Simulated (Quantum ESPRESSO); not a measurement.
# MgO (Periclase): modes at Γ and the response to a field, part 3 of 3

Aim: the zone-centre modes of MgO (Periclase).

Quantum ESPRESSO 7.5; DFT PBEsol, scalar-relativistic, plane waves, PseudoDojo norm-conserving pseudopotentials.

So far. Step 5 (Linear response at Γ): The acoustic modes at Γ come out as far as 24.4 cm⁻¹ from zero, where they should vanish, a sizeable error of basis and grid or of the response kernel of this functional; the Born charges miss their sum rule by 4.1e-4 e, which is good. Step 6 (Modes with the sum rule): The rule also moves an optical mode by 1.5 cm⁻¹.

The database entry behind the starting cell differs from later determinations by our own check (about 0.1 % long), so it need not match the best structure at ambient conditions.

## (7) A frozen mode

The atoms are moved along one mode, by 0.015 Å at most in any Cartesian component, and the restoring forces give its frequency without the response code: a check of the response kernel of this functional.

frozen.in reads:

```
&CONTROL
  calculation = 'scf'
  prefix      = 'x'
  outdir      = './tmp'
  pseudo_dir  = './pseudo'
  tprnfor     = .true.
/
&SYSTEM
  ibrav       = 0
  nat         = 2
  ntyp        = 2
  ecutwfc     = 92.0
  occupations = 'fixed'
  nbnd        = 10
/
&ELECTRONS
  conv_thr         = 1.0d-11
  mixing_beta      = 0.7
  electron_maxstep = 100
/
ATOMIC_SPECIES
 Mg     24.3050  Mg.upf
 O      15.9990  O.upf
CELL_PARAMETERS angstrom
    -2.107033629    0.000000000    2.107033629
     0.000000000    2.107033629    2.107033629
    -2.107033629    2.107033629    0.000000000
ATOMIC_POSITIONS crystal
 Mg     0.001616655  -0.001616655  -0.003069776
 O      0.497544291   0.502455709   0.504663304
K_POINTS automatic
 8 8 8 0 0 0
```

Run with:

```bash
$ OMP_NUM_THREADS=1 mpirun -n 4 pw.x -nk 4 -in frozen.in > frozen.out
```

The program printed:

```text
[banner, memory and clock lines left out]
Program PWSCF v.7.5

     Message from routine setup:
     using ibrav=0 with symmetry is DISCOURAGED, use correct ibrav instead

     G-vector sticks info

     bravais-lattice index     =            0
     lattice parameter (alat)  =       5.6310  a.u.
     unit-cell volume          =     126.2528 (a.u.)^3
     number of atoms/cell      =            2
     number of atomic types    =            2
     number of electrons       =        16.00
     number of Kohn-Sham states=           10
     kinetic-energy cutoff     =      92.0000  Ry
     charge density cutoff     =     368.0000  Ry
     scf convergence threshold =      1.0E-11
     mixing beta               =       0.7000
     number of iterations used =            8  plain     mixing
     Exchange-correlation= PBESOL
                           (   1   4  10   8   0   0   0)

     celldm(1)=   5.630997  celldm(2)=   0.000000  celldm(3)=   0.000000
     celldm(4)=   0.000000  celldm(5)=   0.000000  celldm(6)=   0.000000

     crystal axes: (cart. coord. in units of alat)
               a(1) = (  -0.707107   0.000000   0.707107 )
               a(2) = (   0.000000   0.707107   0.707107 )
               a(3) = (  -0.707107   0.707107   0.000000 )

     reciprocal axes: (cart. coord. in units 2 pi/alat)
               b(1) = ( -0.707107 -0.707107  0.707107 )
               b(2) = (  0.707107  0.707107  0.707107 )
               b(3) = ( -0.707107  0.707107 -0.707107 )

     PseudoPot. # 1 for Mg read from file:
     ./pseudo/Mg.upf
     Pseudo is Norm-conserving, Zval = 10.0
     Using radial grid of 1510 points,  4 beta functions with:
                l(1) =   0
                l(2) =   0
                l(3) =   1
                l(4) =   1

     PseudoPot. # 2 for O  read from file:
     ./pseudo/O.upf
     Pseudo is Norm-conserving + core correction, Zval =  6.0
     Using radial grid of  936 points,  5 beta functions with:
                l(1) =   0
                l(2) =   0
                l(3) =   1
                l(4) =   1
                l(5) =   2

     atomic species   valence    mass     pseudopotential
     Mg               10.00    24.30500     Mg( 1.00)
     O                 6.00    15.99900     O ( 1.00)

      2 Sym. Ops. (no inversion) found

   Cartesian axes

     site n.     atom                  positions (alat units)
         1        Mg     tau(   1) = (   0.0010275  -0.0033138  -0.0000000  )
         2        O      tau(   2) = (  -0.7086678   0.7121407   0.7071068  )

     number of k points=   150

     Number of k-points >= 100: set verbosity='high' to print them.

     Dense  grid:    15065 G-vectors     FFT dimensions: (  36,  36,  36)

     Initial potential from superposition of free atoms

     starting charge      15.9992, renormalised to      16.0000
     Starting wfcs are    9 randomized atomic wfcs +    1 random wfcs

     per-process dynamical memory:    24.5 Mb

     Self-consistent Calculation

     iteration #  1     ecut=    92.00 Ry     beta= 0.70
     Davidson diagonalization with overlap
     ethr =  1.00E-02,  avg # of iterations =  3.8

     total energy              =    -151.66890253 Ry
     estimated scf accuracy    <       0.35795856 Ry

     iteration #  2     ecut=    92.00 Ry     beta= 0.70
     Davidson diagonalization with overlap
     ethr =  2.24E-03,  avg # of iterations =  2.3

     total energy              =    -151.76586876 Ry
     estimated scf accuracy    <       0.31142295 Ry

     iteration #  3     ecut=    92.00 Ry     beta= 0.70
     Davidson diagonalization with overlap
     ethr =  1.95E-03,  avg # of iterations =  2.1

     total energy              =    -151.82384589 Ry
     estimated scf accuracy    <       0.00130466 Ry

     iteration #  4     ecut=    92.00 Ry     beta= 0.70
     Davidson diagonalization with overlap
     ethr =  8.15E-06,  avg # of iterations =  3.5

     total energy              =    -151.82403639 Ry
     estimated scf accuracy    <       0.00039668 Ry

     iteration #  5     ecut=    92.00 Ry     beta= 0.70
     Davidson diagonalization with overlap
     ethr =  2.48E-06,  avg # of iterations =  2.1

     total energy              =    -151.82408273 Ry
     estimated scf accuracy    <       0.00000852 Ry

     iteration #  6     ecut=    92.00 Ry     beta= 0.70
     Davidson diagonalization with overlap
     ethr =  5.32E-08,  avg # of iterations =  2.1

     total energy              =    -151.82408601 Ry
     estimated scf accuracy    <       0.00000145 Ry

     iteration #  7     ecut=    92.00 Ry     beta= 0.70
     Davidson diagonalization with overlap
     ethr =  9.06E-09,  avg # of iterations =  1.0

     total energy              =    -151.82408590 Ry
     estimated scf accuracy    <       0.00000039 Ry

     iteration #  8     ecut=    92.00 Ry     beta= 0.70
     Davidson diagonalization with overlap
     ethr =  2.45E-09,  avg # of iterations =  2.0

     total energy              =    -151.82408597 Ry
     estimated scf accuracy    <          4.8E-10 Ry

     iteration #  9     ecut=    92.00 Ry     beta= 0.70
     Davidson diagonalization with overlap
     ethr =  3.00E-12,  avg # of iterations =  2.7

     total energy              =    -151.82408597 Ry
     estimated scf accuracy    <          2.8E-11 Ry

     iteration # 10     ecut=    92.00 Ry     beta= 0.70
     Davidson diagonalization with overlap
     ethr =  1.76E-13,  avg # of iterations =  2.0

     End of self-consistent calculation

     Number of k-points >= 100: set verbosity='high' to print the bands.

     highest occupied, lowest unoccupied level (ev):     7.9180   12.5685

!    total energy              =    -151.82408597 Ry
     estimated scf accuracy    <          6.4E-13 Ry

     The total energy is the sum of the following terms:
     one-electron contribution =     -74.40249194 Ry
     hartree contribution      =      41.38170673 Ry
     xc contribution           =     -24.08651429 Ry
     ewald contribution        =     -94.71678647 Ry

     convergence has been achieved in  10 iterations

     Forces acting on atoms (cartesian axes, Ry/au):

     atom    1 type  1   force =    -0.00160276    0.00520265   -0.00000000
     atom    2 type  2   force =     0.00160276   -0.00520265    0.00000000

     Total force =     0.007699     Total SCF correction =     0.000000

     XML data file, charge density, pseudopotentials, collected wavefunctions
```

Elapsed: 11 s, on 4 MPI ranks of Arm Neoverse V2, shared host.

Numbers from this step:

* frequency from the forces: 389.2 cm⁻¹
* frequency from linear response: 386.7 cm⁻¹

The forces give 389.2 cm⁻¹ against 386.7 cm⁻¹ from linear response after the sum rule and 385.2 cm⁻¹ before it.

## (8) The LO-TO splitting (1 0 0)

A longitudinal polar mode sets up a macroscopic field that stiffens it; the term hangs on the direction from which q goes to zero.

dynmat.in reads:

```
&INPUT
  fildyn = 'g.dyn'
  asr    = 'simple'
  fileig = 'dynmat.eig'
  q(1)   = 1.0
  q(2)   = 0.0
  q(3)   = 0.0
/
```

Run with:

```bash
$ dynmat.x -in dynmat.in > dynmat.out
```

The program printed:

```text
[banner, memory and clock lines left out]
Program DYNMAT v.7.5

     Reading Dynamical Matrix from file g.dyn
     ...Force constants read
     ...epsilon and Z* read

     Polarizability (A^3 units)
     multiply by 0.573190 for Clausius-Mossotti correction
         3.325760    0.000000    0.000000
         0.000000    3.325760    0.000000
        -0.000000    0.000000    3.325760

     IR activities are in (D/A)^2/amu units

# mode   [cm-1]    [THz]      IR
    1     -0.00   -0.0000    0.0000
    2     -0.00   -0.0000    0.0000
    3     -0.00   -0.0000    0.0000
    4    386.66   11.5918    9.4299
    5    386.66   11.5918    9.4299
    6    694.21   20.8120    9.4299
```

It took 0.48 s on 1 thread.

Read from the output:

```yaml
highest_mode_moved_by_the_lo_to_term: 694.2 cm⁻¹
```

Zone-centre frequencies as printed; negative means imaginary. Modes:

```
mode  frequency (cm⁻¹)
   1                 0
   2                 0
   3                 0
   4             386.7
   5             386.7
   6             694.2
```

The field moves one mode, from 387 to 694 cm⁻¹; the others stay.

## (9) What came out

```
space group after relaxation                                           : Fm-3m
volume per atom                                                        : 9.35 Å³
gap on the k-mesh                                                      : 4.65 eV
highest optical zone-centre mode (no LO-TO term)                       : 386.7 cm⁻¹
highest mode moved by the LO-TO term                                   : 694.2 cm⁻¹
mean high-frequency dielectric constant                                : 3.23
largest Born charge in size (third of the trace)                       : 1.99 e
mean static dielectric constant                                        : 10.4
imaginary optical modes at the zone centre (no q mesh in this session) : none
```

**Reading.** At the PBEsol level the optical modes of MgO (Periclase) at the zone centre (no LO-TO term) lie at 387 cm⁻¹. Along the directions run, the highest mode that the macroscopic field moves lies at 694 cm⁻¹. Lattice motion raises the mean dielectric constant from 3.234 to 10.42. The Born charge of O is -1.986 e against a formal charge of -2, close to the ionic value. The Lyddane-Sachs-Teller relation holds: (ωLO/ωTO)² is 3.22 and ε₀/ε∞ is 3.22. These are harmonic frequencies at zero temperature: anharmonic shifts and linewidths and thermal expansion are left out.

Computed beside measured:

```
                                      quantity  measured  PBEsol PseudoDojo norm-conserving, Quantum ESPRESSO
                        lattice constant a (Å)     4.212                                       4.214 (+0.0 %)
                       ε∞ (mean of the tensor)      2.95                                        3.23 (+9.6 %)
infrared mode, TO phonon at Gamma (T1u) (cm⁻¹)     396.5                                         387 (-2.5 %)
```

Measured values from arxiv:1901.10525 (2019) and arxiv:0704.2267 (2007).

**Verdict.** The lattice constant a matches within 0.05 %: good agreement. The ε∞ is off by +9.6 %: fair agreement. The infrared mode is off by -2.5 %: good agreement. The grades are ours: good and fair within 0.7 and 1.5 % for the lattice constant a, 7 and 18 % for the ε∞ and 3 and 7 % for the infrared mode. Zero-point motion and thermal expansion (measured at up to 295 K) are not in the computed lattice constants and infrared mode.

[Host names and launcher messages were left out of these logs when they were recorded.]

[Logs are printed without paths, hosts, clocks, repeated set-up lines and the standing remarks that a program may print on its own settings, such as how far it seeks lower states.]

[Hosts, paths, dates, database ids (printed as entryN), source tags and the programs' standing remarks are cut or masked in the printed files.]
